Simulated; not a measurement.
# Cu2GeTe3: unfolded bands

How much of the parent's band structure survives the superstructure in Cu2GeTe3? Spin–orbit coupling is left out of the bands unless a step names it.

Method: DFT, LDA, plane-wave PAW, default files, scalar-relativistic.

## (1) The structure

Symmetry: Imm2, No. 44, orthorhombic system. The conventional cell has a = 4.297 Å, b = 12.645 Å, c = 5.917 Å, α = 90.00°, β = 90.00°, γ = 90.00°. Nearest to Te lie 2 Cu at 2.57 Å and 2 Ge at 2.72 Å. Nearest to Te lie 3 Cu at 2.55 to 2.57 Å and 1 Ge at 2.61 Å. Nearest to Ge lie 4 Te at 2.61 to 2.72 Å. Nearest to Cu lie 4 Te at 2.55 to 2.57 Å. Farther neighbours and most contacts between anions are not listed.

## (2) Effective bands

The supercell folds the bands of 3 small cells together. Projecting each state on the small cell's wave vectors undoes that and gives the initial-state part of what angle-resolved photoemission maps, without matrix elements.

Contents of input.yaml:

```yaml
crystal:
  lattice:
    - [-2.14839189, 6.32257927, 2.95852069]
    - [2.14839189, -6.32257927, 2.95852069]
    - [2.14839189, 6.32257927, -2.95852069]
  atoms:
    - { symbol: Te, position: [0.98131287, 0.98131287, 0.0] }
    - { symbol: Te, position: [0.67777086, 0.00506262, 0.67270824] }
    - { symbol: Te, position: [0.33235438, 0.00506262, 0.32729176] }
    - { symbol: Ge, position: [0.26214694, 0.76214694, 0.5] }
    - { symbol: Cu, position: [0.56887633, 0.73670748, 0.83216885] }
    - { symbol: Cu, position: [0.90453863, 0.73670748, 0.16783115] }
kpoints:
  mp_grid: { grid: [10, 10, 10] }
  band_path:
    path:
      - [[0.0, 0.0, 0.0], [0.5, -0.5, 0.5], [0.278865, -0.278865, 0.721135]]
      - [[-0.278865, 0.278865, 0.278865], [0.0, 0.0, 0.0], [0.304739, 0.304739, -0.304739]]
      - [[0.695261, -0.304739, 0.304739], [0.5, -0.5, 0.5]]
      - [[0.0, 0.0, 0.0], [0.0, 0.5, 0.0], [0.25, 0.25, 0.25], [0.5, 0.0, 0.0], [0.0, 0.0, 0.0]]
    npoints: 5
scf:
  occupations: { method: fermi_dirac, width: 0.05 }
  n_extra_bands: 10
hamiltonian:
  xc: lda
  pseudopotentials: { kind: paw }
output:
  forces: true
  stress: true
  dos:
    projected: true
    de: 0.05
    e_range: [-30, 12]
    nscf_kmesh: { grid: [14, 14, 14] }
  fatbands: true
  eigenstates:
    kpoints:
      - [0.0, 0.0, 0.0]
      - [0.04189567, -0.04189567, 0.08379133]
      - [0.08379133, -0.08379133, 0.16758267]
      - [0.125687, -0.125687, 0.251374]
      - [0.16758267, -0.16758267, 0.33516533]
      - [0.20947833, -0.20947833, 0.41895667]
      # [... 46 more points ...]
      - [0.336744, -0.336744, -0.075092]
      - [0.419746, -0.419746, -0.034798]
    e_range: [-9.0, 4.0]
    unfold: { supercell_matrix: [[2, -1, -1], [-1, 2, 0], [1, -2, 1]] }
```

On the command line:

```
dft run input.yaml --threads 2 --pin off --max-ram 6144MiB --backend cpu --events-out ev --progress --plain --runs-dir out
```

Numbers of over 12 decimals in the logs are rounded to 6 here.

The program printed:

```text
basis.fft_grid_basis auto: the FFT boxes are laid along the combinations [[1, 1, 0], [0, 1, 1], [0, 0, 1]] of the cell's own vectors, 5.917, 4.297 and 7.304 Å long. The dense box has 40×30×50 points. Along the cell's own vectors, as sized, it would have 50×50×50, 2.08 times as many. Of the 4 symmetry operations that the crystal satisfies within crystal.symmetry.tolerance (time reversal apart; of a slab, those that ke [...]
scf.n_extra_bands = 10 over 50 filled bands (N_el = 100.0): the run solves 60 bands
Engine: dft, aarch64-unknown-linux-gnu
Pseudopotentials: kind: paw
Pseudopotential: Te, paw, valence charge 16, recommended cutoff 420 eV (normal), Te.paw
Pseudopotential: Ge, paw, valence charge 14, recommended cutoff 420 eV (normal), Ge.paw
Pseudopotential: Cu, paw, valence charge 19, recommended cutoff 420 eV (normal), Cu.paw
Functional definition: SPW92
  exchange = slater_x
  correlation = pw_c
Crystal: 6 atoms, lattice volume = 160.747 Å³
Basis set: ecut = 420 eV, 3127 PW (Γ), FFT grids on a1+a2, a2+a3, a3
Bands: 60, of which v1, the nominal top of the filled ones, is band 50 counted from 1 (49 counted from 0)
Symmetry: 4 space group operations
Space group: Imm2 (ITA 44), of the structure as read, at distance tolerance 5.4e-5 Å
k-points: 171 of 1000 (time reversal used)
Non-local potential: Te, projectors of the file, l = 0: 2, l = 1: 2, l = 2: 2, l = 3: 2
Non-local potential: Ge, projectors of the file, l = 0: 2, l = 1: 2, l = 2: 3, l = 3: 1
Non-local potential: Cu, projectors of the file, l = 0: 3, l = 1: 2, l = 2: 3, l = 3: 1
PAW form: soft (Blöchl's): semilocal exchange-correlation on the pseudo side does not see the compensation charge
PAW frozen core: Te, regenerated for the run's functional, and the local potential with it (the file was generated under x = pbe(κ = 0.804, μ = 0.219515), c = pbe(β = 0.066725))
PAW frozen core: Ge, regenerated for the run's functional, and the local potential with it (the file was generated under x = pbe(κ = 0.804, μ = 0.219515), c = pbe(β = 0.066725))
PAW frozen core: Cu, regenerated for the run's functional, and the local potential with it (the file was generated under x = pbe(κ = 0.804, μ = 0.219515), c = pbe(β = 0.066725))
PAW one-centre angular grid: Te, 590 points (default); XC on 64 Gauss nodes
PAW one-centre angular grid: Ge, 590 points (default); XC on 64 Gauss nodes
PAW one-centre angular grid: Cu, 590 points (default); XC on 64 Gauss nodes
Initial density: superposition of atomic densities (neutral atoms: chi_scale 0, normalization atom), corrected by the library's trained network
Initial wavefunctions: pseudopotential atomic-orbital guess
Functional: x = slater, c = lda
SCF iter   1: F=—  HF=-37808.951194 eV  |F-HF|=—  |Δ(HF+E_count)|=         —  Δρ=1.02e-2  dr2=8.15e-2  ethr=1.77e-3  ⟨swp⟩=6.4  Hψ=39096  notcnv=0  defer=175
preconditioner: auto → LDOS  [metal: Δε(μ)=0.021 eV  Ē_g=8.139 eV  σ=0.050 eV  W_gap=0.11  n_scr=38 (ndim 8)  ℏωp=19.4 eV  f_vac=0.115  D(μ)=1.16/eV (n_scr^D=2)  β→1.0]
SCF iter   2: F=—  HF=-37808.991043 eV  |F-HF|=—  |Δ(HF+E_count)|=   3.98e-2  Δρ=1.57e-2  dr2=2.31e-1  ethr=8.15e-5  ⟨swp⟩=2.0  Hψ=21533  notcnv=0  defer=526
SCF iter   3: F=—  HF=-37808.936126 eV  |F-HF|=—  |Δ(HF+E_count)|=   5.49e-2  Δρ=4.02e-3  dr2=1.62e-2  ethr=8.15e-5  ⟨swp⟩=2.0  Hψ=19468  notcnv=0  defer=526
SCF iter   4: F=—  HF=-37808.933045 eV  |F-HF|=—  |Δ(HF+E_count)|=   3.08e-3  Δρ=9.61e-4  dr2=9.97e-4  ethr=1.62e-5  ⟨swp⟩=2.0  Hψ=13822  notcnv=0  defer=522
SCF iter   5: F=—  HF=-37808.932820 eV  |F-HF|=—  |Δ(HF+E_count)|=   2.25e-4  Δρ=2.10e-4  dr2=4.84e-5  ethr=9.97e-7  ⟨swp⟩=2.0  Hψ=14347  notcnv=0  defer=522
SCF iter   6: F=—  HF=-37808.932809 eV  |F-HF|=—  |Δ(HF+E_count)|=   1.06e-5  Δρ=2.83e-5  dr2=1.25e-6  ethr=4.84e-8  ⟨swp⟩=3.0  Hψ=18766  notcnv=0  defer=522
SCF iter   7: F=-37808.932809 eV  HF=-37808.932809 eV  |F-HF|=2.37e-8  |Δ(HF+E_count)|=   1.99e-7  Δρ=5.98e-6  dr2=3.87e-8  ethr=1.00e-10  ⟨swp⟩=9.5  Hψ=54137  notcnv=0
SCF 1 converged in 7 iterations: F = -37808.932809 eV  dr2 = 3.87e-8
  greatest PAW one-centre occupation: 1.000 electrons in one spin orbital (limit 2), on the Cu atom at site 4 (counted from 0), in its partial waves of l = 0
NSCF: frozen V_eff on 49 k-points
NSCF: frozen V_eff on 428 k-points
[...]
SCF converged after 7 iterations
Free energy (F): -37808.932809 eV
Harris-Foulkes:  -37808.932809 eV  (|F-HF|=2.37e-8)
Internal energy: -37808.923409 eV  (E = F + TS)
E sigma→0 (E₀):  -37808.928109 eV
Entropy (-TS):   -0.009400 eV (-1.567 meV/atom)
Fermi energy:    8.589180 eV
--- Per-component energies (eV) ---
  E_band       = -1975.779979
  E_kinetic    = 1257.334696
  E_local      = -17997.496454  (includes V_loc(G=0)·N_el)
  E_nonlocal   = 305.608185
  E_hartree    = 8725.830703
  E_xc         = -622.301437
  E_vxc        = -607.438533  (∫ρ·V_xc dr)
  E_paw        = -18667.223678  (= ΣΔE_a)
  E_vpaw       = -2385.446492  (= ΣTr[D̂ρ^β])
  E_aug_tail   = 0.000124  (compensation charges beyond the density's cutoff)
  E_ewald      = -10815.519179
  E_core_change = 4.843630  (= ΣΔE_core)
  E_smearing   = -0.009400  (= −TS)
  E_closure    = 0.000000  (closes the sum)
  Σ components = -37808.932809   (vs F -37808.932809, Δ=0.00e0)
--- Forces (eV/Å), atoms counted from 1 ---
  atom   1  Te    -0.00000000     0.00000000    -0.14676110
  atom   2  Te     0.00000000     0.17508499     0.08368860
  atom   3  Te     0.00000000    -0.17508499     0.08368860
  atom   4  Ge    -0.00000000     0.00000000    -0.10828454
  atom   5  Cu     0.00000000     0.01314539     0.04383966
  atom   6  Cu     0.00000000    -0.01314539     0.04383966
  max |Σ_I F_I| component: 1.09e-5 eV/Å
--- Stress (GPa, compression-positive) ---
       -3.049055       0.000000      -0.000000
        0.000000      -2.911155       0.000000
       -0.000000       0.000000      -2.953863
  P = ⅓ Tr σ = -2.9714 GPa (-29.714 kbar)
--- Band table (eV; the first three rows and the last of 171) ---
  k-point 0: bands = [... 46 lower, 7.2798, 8.0280, 8.6446, 8.7606, 8.8409, 10.0827, 10.8966, 11.2699, ... 6 higher]
  k-point 1: bands = [... 46 lower, 7.0838, 7.8686, 8.4511, 8.5459, 8.9748, 10.3397, 10.9732, 11.4226, ... 6 higher]
  k-point 2: bands = [... 46 lower, 6.7326, 7.2989, 7.8236, 8.2360, 9.4512, 10.8474, 11.1230, 11.5246, ... 6 higher]
  k-point 170: bands = [... 46 lower, 6.7875, 7.5077, 7.8039, 8.5553, 8.6863, 9.8424, 10.8430, 11.2406, ... 6 higher]
```

Elapsed: 10 min, on 2 threads of Arm Neoverse N1, shared host; peak memory 1.9 GiB.

The column dr2 measures how far the density is from self-consistency, as an energy; F and HF (Harris–Foulkes) agree once it is small.

This step gave:

```
free energy                                    : -37808.9328 eV
energy at zero smearing                        : -37808.9281 eV
smearing term TS                               : 0.009400 eV
Fermi energy                                   : 8.589 eV
symmetry operations                            : 4
pressure                                       : -2.971 GPa
zero of energy                                 : Fermi level
share of occupied states in no projected shell : 0.0084 of the occupied states in the window
DOS at the Fermi level                         : 0.9517 states/eV/cell
```

A(k,E), total over k along the path and E. Zero: Fermi level.

Ten even steps from '0' (0.03 eV⁻¹) to '9' (2.53 eV⁻¹), each cell a mean:
```
432121121001233343322233211112
432211011122124444321112111210
232231122211100222211100000021
211123320110000122100000000013
112101220000122211110001110112
941111111111111498432220000001
572000000000134665763210000000
246310001112323423235662110000
123543221232134111212234311112
113455555543553111233224555565
555677889899865555567777889888
444456665444444444445555544556
998777775655678999877666555567
224423444333434222331112445554
001232113554331000132111245421
000012222122100000002212222222
000000000000000000000121000000
000000000000000000000000000000
000000000000000000000000000000
000000000000000000000000000000
000000000100000000000000000000
000011111111000000001111111111
```
Columns: k along the path (Å⁻¹) from 0 to 4.71 (not evenly spaced); rows upwards: E (eV) from -8.70 to 3.25.

Electronic bands along the path, in eV, zero at the Fermi level; # counts the bands kept:

| point | #19 | #20 | #21 | #22 | #23 | #24 | #25 | #26 |
| --- | --- | --- | --- | --- | --- | --- | --- | --- |
| Γ | -1.30 | -0.56 | 0.06 | 0.18 | 0.26 | 1.50 | 2.31 | 2.69 |
| 0.60 of the way | -1.56 | -0.97 | -0.56 | -0.01 | 0.17 | 1.80 | 2.28 | 2.62 |
| X | -1.80 | -1.08 | -0.78 | -0.03 | 0.10 | 1.26 | 2.26 | 2.66 |
| 0.40 of the way | -1.77 | -1.42 | -1.10 | -0.67 | 0.58 | 1.55 | 1.77 | 2.70 |
| F0 | -2.20 | -1.89 | -1.58 | -1.04 | 0.43 | 1.59 | 1.82 | 2.62 |
| jump to Σ0 | -2.20 | -1.89 | -1.58 | -1.04 | 0.43 | 1.59 | 1.82 | 2.62 |
| 0.60 of the way | -1.91 | -1.42 | -0.90 | -0.15 | 0.80 | 2.43 | 2.68 | 2.90 |
| Γ | -1.30 | -0.56 | 0.06 | 0.18 | 0.26 | 1.50 | 2.31 | 2.69 |
| 0.40 of the way | -1.46 | -1.12 | -0.44 | -0.33 | 0.47 | 1.83 | 2.80 | 3.09 |
| Λ0 | -1.26 | -1.06 | -0.38 | -0.37 | -0.29 | 1.55 | 2.12 | 2.69 |
| jump to G0 | -1.26 | -1.06 | -0.38 | -0.37 | -0.29 | 1.55 | 2.12 | 2.69 |
| 0.40 of the way | -1.16 | -0.95 | -0.47 | -0.44 | -0.08 | 1.31 | 2.36 | 2.43 |
| X | -1.80 | -1.08 | -0.78 | -0.03 | 0.10 | 1.26 | 2.26 | 2.66 |
| jump to Γ | -1.30 | -0.56 | 0.06 | 0.18 | 0.26 | 1.50 | 2.31 | 2.69 |
| 0.60 of the way | -1.82 | -1.53 | -0.58 | -0.52 | 0.24 | 1.79 | 2.46 | 3.09 |
| R | -2.16 | -1.66 | -0.83 | -0.83 | 0.22 | 2.31 | 3.00 | 3.21 |
| 0.60 of the way | -2.10 | -1.60 | -1.19 | -0.89 | 0.57 | 2.31 | 2.91 | 3.39 |
| W | -1.92 | -1.72 | -1.26 | -0.94 | 0.71 | 2.30 | 2.88 | 3.49 |
| 0.40 of the way | -1.98 | -1.62 | -1.10 | -0.61 | 0.77 | 2.22 | 2.86 | 3.23 |
| S | -1.45 | -1.00 | -0.68 | -0.60 | 0.09 | 1.94 | 2.63 | 2.84 |
| 0.40 of the way | -1.51 | -1.02 | -0.71 | -0.45 | 0.44 | 1.93 | 2.83 | 2.95 |
| Γ | -1.30 | -0.56 | 0.06 | 0.18 | 0.26 | 1.50 | 2.31 | 2.69 |

Of the projections kept (Te s, Te p, Ge s, Ge p, Cu s, Cu d, not projected), the largest for each band there; the rest of the weight can lie on other orbitals:

| point | #19 | #20 | #21 | #22 | #23 | #24 | #25 | #26 |
| --- | --- | --- | --- | --- | --- | --- | --- | --- |
| Γ | Te p 0.59 | Te p 0.42 | Te p 0.69 | Te p 0.68 | Te p 0.72 | Ge p 0.43 | Ge p 0.56 | Ge p 0.32 |
| X | Cu d 0.63 | Te p 0.48 | Te p 0.64 | Te p 0.48 | Te p 0.70 | Ge p 0.38 | Ge p 0.60 | Cu s 0.39 |
| F0 | Cu d 0.72 | Cu d 0.55 | Te p 0.54 | Te p 0.60 | Te p 0.62 | Ge p 0.42 | Ge p 0.46 | Ge p 0.32 |
| Σ0 | Cu d 0.72 | Cu d 0.55 | Te p 0.54 | Te p 0.60 | Te p 0.62 | Ge p 0.42 | Ge p 0.46 | Ge p 0.32 |
| Γ | Te p 0.59 | Te p 0.42 | Te p 0.69 | Te p 0.68 | Te p 0.72 | Ge p 0.43 | Ge p 0.56 | Ge p 0.32 |
| Λ0 | Te p 0.43 | Te p 0.57 | Te p 0.67 | Te p 0.47 | Te p 0.64 | Ge p 0.40 | Cu s 0.37 | Ge p 0.53 |

Peaks of A(k,E) at the labelled points: for each region the eleven nearest the zero at most, each over 6 % of that point's highest, and the highest may be left out; weight and spread sum the levels within three half widths or 0.3 eV, so near peaks share levels. Peaks of the spectral function, the first 40 of 56 rows:

| point | weight on | E (eV) | A (1/eV) | weight near the peak | rms spread of levels (eV) |
| --- | --- | --- | --- | --- | --- |
| Γ | total | -3.47 | 3.298 | 2.3 | 0.097 |
| Γ | total | -2.59 | 2.048 | 1.306 | 0.085 |
| Γ | total | -0.53 | 1.134 | 1.332 | 0.296 |
| Γ | total | 0.17 | 3.626 | 2.535 | 0.08 |
| Γ | total | 1.51 | 0.968 | 0.477 | 0 |
| Γ | total | 2.33 | 1.397 | 1.146 | 0.184 |
| Γ | total | 2.67 | 1.231 | 1.801 | 0.392 |
| Γ | total | 3.25 | 1.66 | 1.452 | 0.268 |
| X | total | -8.63 | 0.657 | 0.404 | 0 |
| X | total | -5.15 | 0.936 | 0.548 | 0.089 |
| X | total | -3.41 | 2.158 | 2.565 | 0.376 |
| X | total | -2.61 | 2.497 | 2.219 | 0.211 |
| X | total | -1.81 | 1.588 | 1.616 | 0.293 |
| X | total | 0.61 | 0.914 | 0.497 | 0 |
| X | total | 1.41 | 1.446 | 0.856 | 0 |
| X | total | 3.03 | 0.735 | 0.491 | 0.178 |
| U | total | -4.99 | 1.252 | 0.963 | 0.176 |
| U | total | -4.35 | 1.316 | 0.909 | 0.144 |
| U | total | -3.41 | 1.893 | 1.194 | 0.096 |
| U | total | -2.57 | 3.083 | 2.18 | 0.104 |
| U | total | -1.95 | 1.319 | 1.86 | 0.328 |
| U | total | -1.01 | 0.384 | 0.243 | 0.174 |
| U | total | -0.69 | 0.388 | 0.243 | 0.174 |
| U | total | 0.41 | 0.527 | 0.289 | 0 |
| U | total | 1.89 | 0.831 | 0.747 | 0.207 |
| U | total | 2.27 | 0.663 | 0.747 | 0.207 |
| U | total | 3.25 | 0.442 | 0.23 | 0 |
| K | total | -8.11 | 0.742 | 0.455 | 0 |
| K | total | -4.49 | 1.792 | 1.363 | 0.149 |
| K | total | -3.47 | 1.897 | 1.427 | 0.161 |
| K | total | -2.51 | 2.407 | 2.161 | 0.243 |
| K | total | -2.05 | 1.531 | 2.554 | 0.347 |
| K | total | -1.79 | 1.473 | 1.515 | 0.266 |
| K | total | -1.17 | 0.626 | 0.942 | 0.268 |
| K | total | 0.51 | 0.473 | 0.251 | 0 |
| K | total | 2.03 | 1.166 | 0.944 | 0.199 |
| L | total | -5.53 | 1.148 | 0.685 | 0 |
| L | total | -4.83 | 0.305 | 0.08 | 0.034 |
| L | total | -3.43 | 2.028 | 1.609 | 0.148 |
| L | total | -2.63 | 2.693 | 2.343 | 0.307 |

The DOS has structure finer than the step of the table below, so its rows give means over 2 eV, whole bins alone (the curve runs from -26.9 to 5.08 eV). Peaks (eV: height): total -25.4: 100, -3.4: 30.5, -2.6: 45.0; Cu 3d -3.4: 17.9, -2.6: 43.6; Te 5p -5.1: 3.85, -3.4: 11.6, -1.1: 2.78, 0.7: 2.97; Te 5s -11.7: 6.62; Ge 4p -11.7: 0.735, -3.7: 1.35, 2.0: 2.11, 2.6: 1.91.

* holds the states left over by the projection beside any projected weight of its own. The DOS by E, zero at the Fermi level; means over each step; 7 of 10 lines; values in states/eV/cell:

| E (eV) | total | Cu 3d | Te 5p | Te 5s | Ge 4p | Ge 4s | Cu 4s |
| --- | --- | --- | --- | --- | --- | --- | --- |
| -16 | 0 | 0 | 0 | 0 | 0 | 0 | 0 |
| -14 | 0.0430 | 7.4e-5 | 0.00102 | 0.0255 | 3.5e-4 | 0.00845 | 0.00746 |
| -12 | 2.96 | 0.0460 | 0.0514 | 2.26 | 0.197 | 0.207 | 0.184 |
| -10 | 0 | 0 | 0 | 0 | 0 | 0 | 0 |
| -8 | 1.000 | 0.0182 | 0.265 | 0.191 | 0.0114 | 0.483 | 0.0249 |
| -6 | 0.979 | 0.0443 | 0.612 | 0.0111 | 0.123 | 0.00148 | 0.181 |
| -4 | 7.02 | 2.78 | 3.31 | 0.0526 | 0.579 | 0.0133 | 0.240 |
| -2 | 8.67 | 6.54 | 1.49 | 0.139 | 0.246 | 0.0600 | 0.0753 |
| 0 | 2.33 | 0.473 | 1.43 | 0.0357 | 0.0966 | 0.185 | 0.0204 |
| 2 | 2.55 | 0.0398 | 0.661 | 0.143 | 1.10 | 0.0148 | 0.179 |
| 4 | 3.27 | 0.0237 | 0.607 | 0.0821 | 0.345 | 0.00801 | 0.567 |

Sums over each group's atoms; a table of it gives point samples, which can step over narrow peaks. Table of DOS of the group by E, zero at the Fermi level; 7 of 11 lines; values in states/eV:

| E (eV) | Cu5: Cu 3d | Te2: Te 5p | Te1: Te 5p | Te2: Te 5s | Ge4: Ge 4p | Ge4: Ge 4s | Te1: Te 5s |
| --- | --- | --- | --- | --- | --- | --- | --- |
| -14 | 0 | 0 | 0 | 0 | 0 | 0 | 0 |
| -12 | 0.0351 | 0.0302 | 0.0333 | 1.48 | 0.165 | 0.254 | 0.477 |
| -10 | 0 | 0 | 0 | 0 | 0 | 0 | 0 |
| -8 | 0.0495 | 0.355 | 0.226 | 0.231 | 0.0160 | 0.990 | 0.220 |
| -6 | 0 | 0 | 0 | 0 | 0 | 0 | 0 |
| -4 | 1.40 | 2.24 | 0.921 | 0.0414 | 0.806 | 0.0223 | 0.0161 |
| -2 | 4.27 | 1.06 | 0.552 | 0.160 | 0.263 | 0.0411 | 0.0603 |
| 0 | 0.213 | 0.440 | 0.205 | 0.00908 | 0.0808 | 0.0544 | 0.0124 |
| 2 | 0.0642 | 0.521 | 0.446 | 0.101 | 1.79 | 0.0404 | 0.155 |
| 4 | 0.0196 | 0.408 | 0.149 | 0.0671 | 0.197 | 0.00473 | 0.0123 |

This run's widths, added to any smearing of the DOS itself: Gaussian 0.45 eV, Lorentzian 0.05 eV plus 0.08 an eV of depth. Table of intensity by binding energy, zero at the Fermi level; values in % of the maximum within 13 eV:

| binding energy (eV) | 21.2 eV | 150 eV | 1253.6 eV | 1486.7 eV | 9251.7 eV |
| --- | --- | --- | --- | --- | --- |
| 0 | 11.2 | 2.82 | 6.31 | 7.49 | 9.70 |
| 2 | 48.7 | 45.7 | 55.0 | 58.1 | 39.3 |
| 4 | 73.6 | 21.3 | 42.6 | 49.7 | 56.6 |
| 6 | 6.57 | 1.21 | 3.88 | 4.76 | 7.78 |
| 8 | 6.26 | 1.31 | 9.15 | 12.0 | 31.8 |
| 10 | 0.799 | 0.614 | 3.49 | 4.52 | 13.9 |
| 12 | - | 2.25 | 19.0 | 25.2 | 88.4 |
| 14 | - | 0.549 | 2.70 | 3.42 | 10.1 |
| 16 | - | 0.490 | 1.27 | 1.45 | 2.50 |
| 18 | - | 0.689 | 1.40 | 1.48 | 1.21 |
| 20 | - | 1.21 | 2.25 | 2.28 | 0.813 |
| 22 | - | 2.83 | 5.09 | 5.09 | 0.817 |
| 24 | - | 11.7 | 20.9 | 20.8 | 1.93 |
| 26 | - | 24.8 | 44.1 | 43.8 | 3.68 |

Maxima picked by a test of local sharpness, so broad peaks and shoulders can be missing; peaks within 0.45 eV of a curve's cut are left out. Valence peaks, by row:

| photon energy (eV) | binding energy (eV) | height (% of the maximum within 13 eV) | main shell | its share (%) |
| --- | --- | --- | --- | --- |
| 21.2 | 8.25 | 6.796 | Te 5p | 93.91 |
| 21.2 | 3.55 | 100 | Te 5p | 78.23 |
| 21.2 | 2.5 | 55.27 | Cu 3d | 60.2 |
| 21.2 | 1.15 | 50.27 | Te 5p | 84.58 |
| 150 | 25.4 | 31.67 | Ge 3d | 99.94 |
| 150 | 3.45 | 49.39 | Cu 3d | 97.74 |
| 150 | 2.55 | 100 | Cu 3d | 99.47 |
| 1254 | 25.4 | 56.26 | Ge 3d | 99.84 |
| 1254 | 11.65 | 21.24 | Te 5s | 85.13 |
| 1254 | 8.25 | 10.14 | Ge 4s | 45.62 |
| 1254 | 3.5 | 72.47 | Cu 3d | 60.22 |
| 1254 | 2.55 | 100 | Cu 3d | 90.74 |
| 1487 | 25.4 | 55.93 | Ge 3d | 99.8 |
| 1487 | 11.65 | 28.21 | Te 5s | 86.38 |
| 1487 | 8.25 | 13.28 | Ge 4s | 46.18 |
| 1487 | 3.5 | 80.38 | Cu 3d | 52.57 |
| 1487 | 2.55 | 100 | Cu 3d | 87.85 |
| 9252 | 25.4 | 4.653 | Ge 3d | 93.83 |
| 9252 | 11.65 | 100 | Te 5s | 93.87 |
| 9252 | 8.25 | 35.59 | Ge 4s | 47.43 |
| 9252 | 3.6 | 70.7 | Te 5p | 87.17 |
| 9252 | 1.7 | 41.83 | Te 5p | 67.55 |

(Part 1 of 2 ends here.)

[Logs are printed without paths, hosts, clocks, repeated set-up lines and the standing remarks that a program may print on its own settings, such as how far it seeks lower states.]

[Hosts, paths, dates, database ids (printed as entryN), source tags and the programs' standing remarks are cut or masked in the printed files.]

[Maps of the electrostatic potential energy from the program leave out the sawtooth potential of an applied field or a dipole correction, so their vacuum need not be flat; work functions include it.]
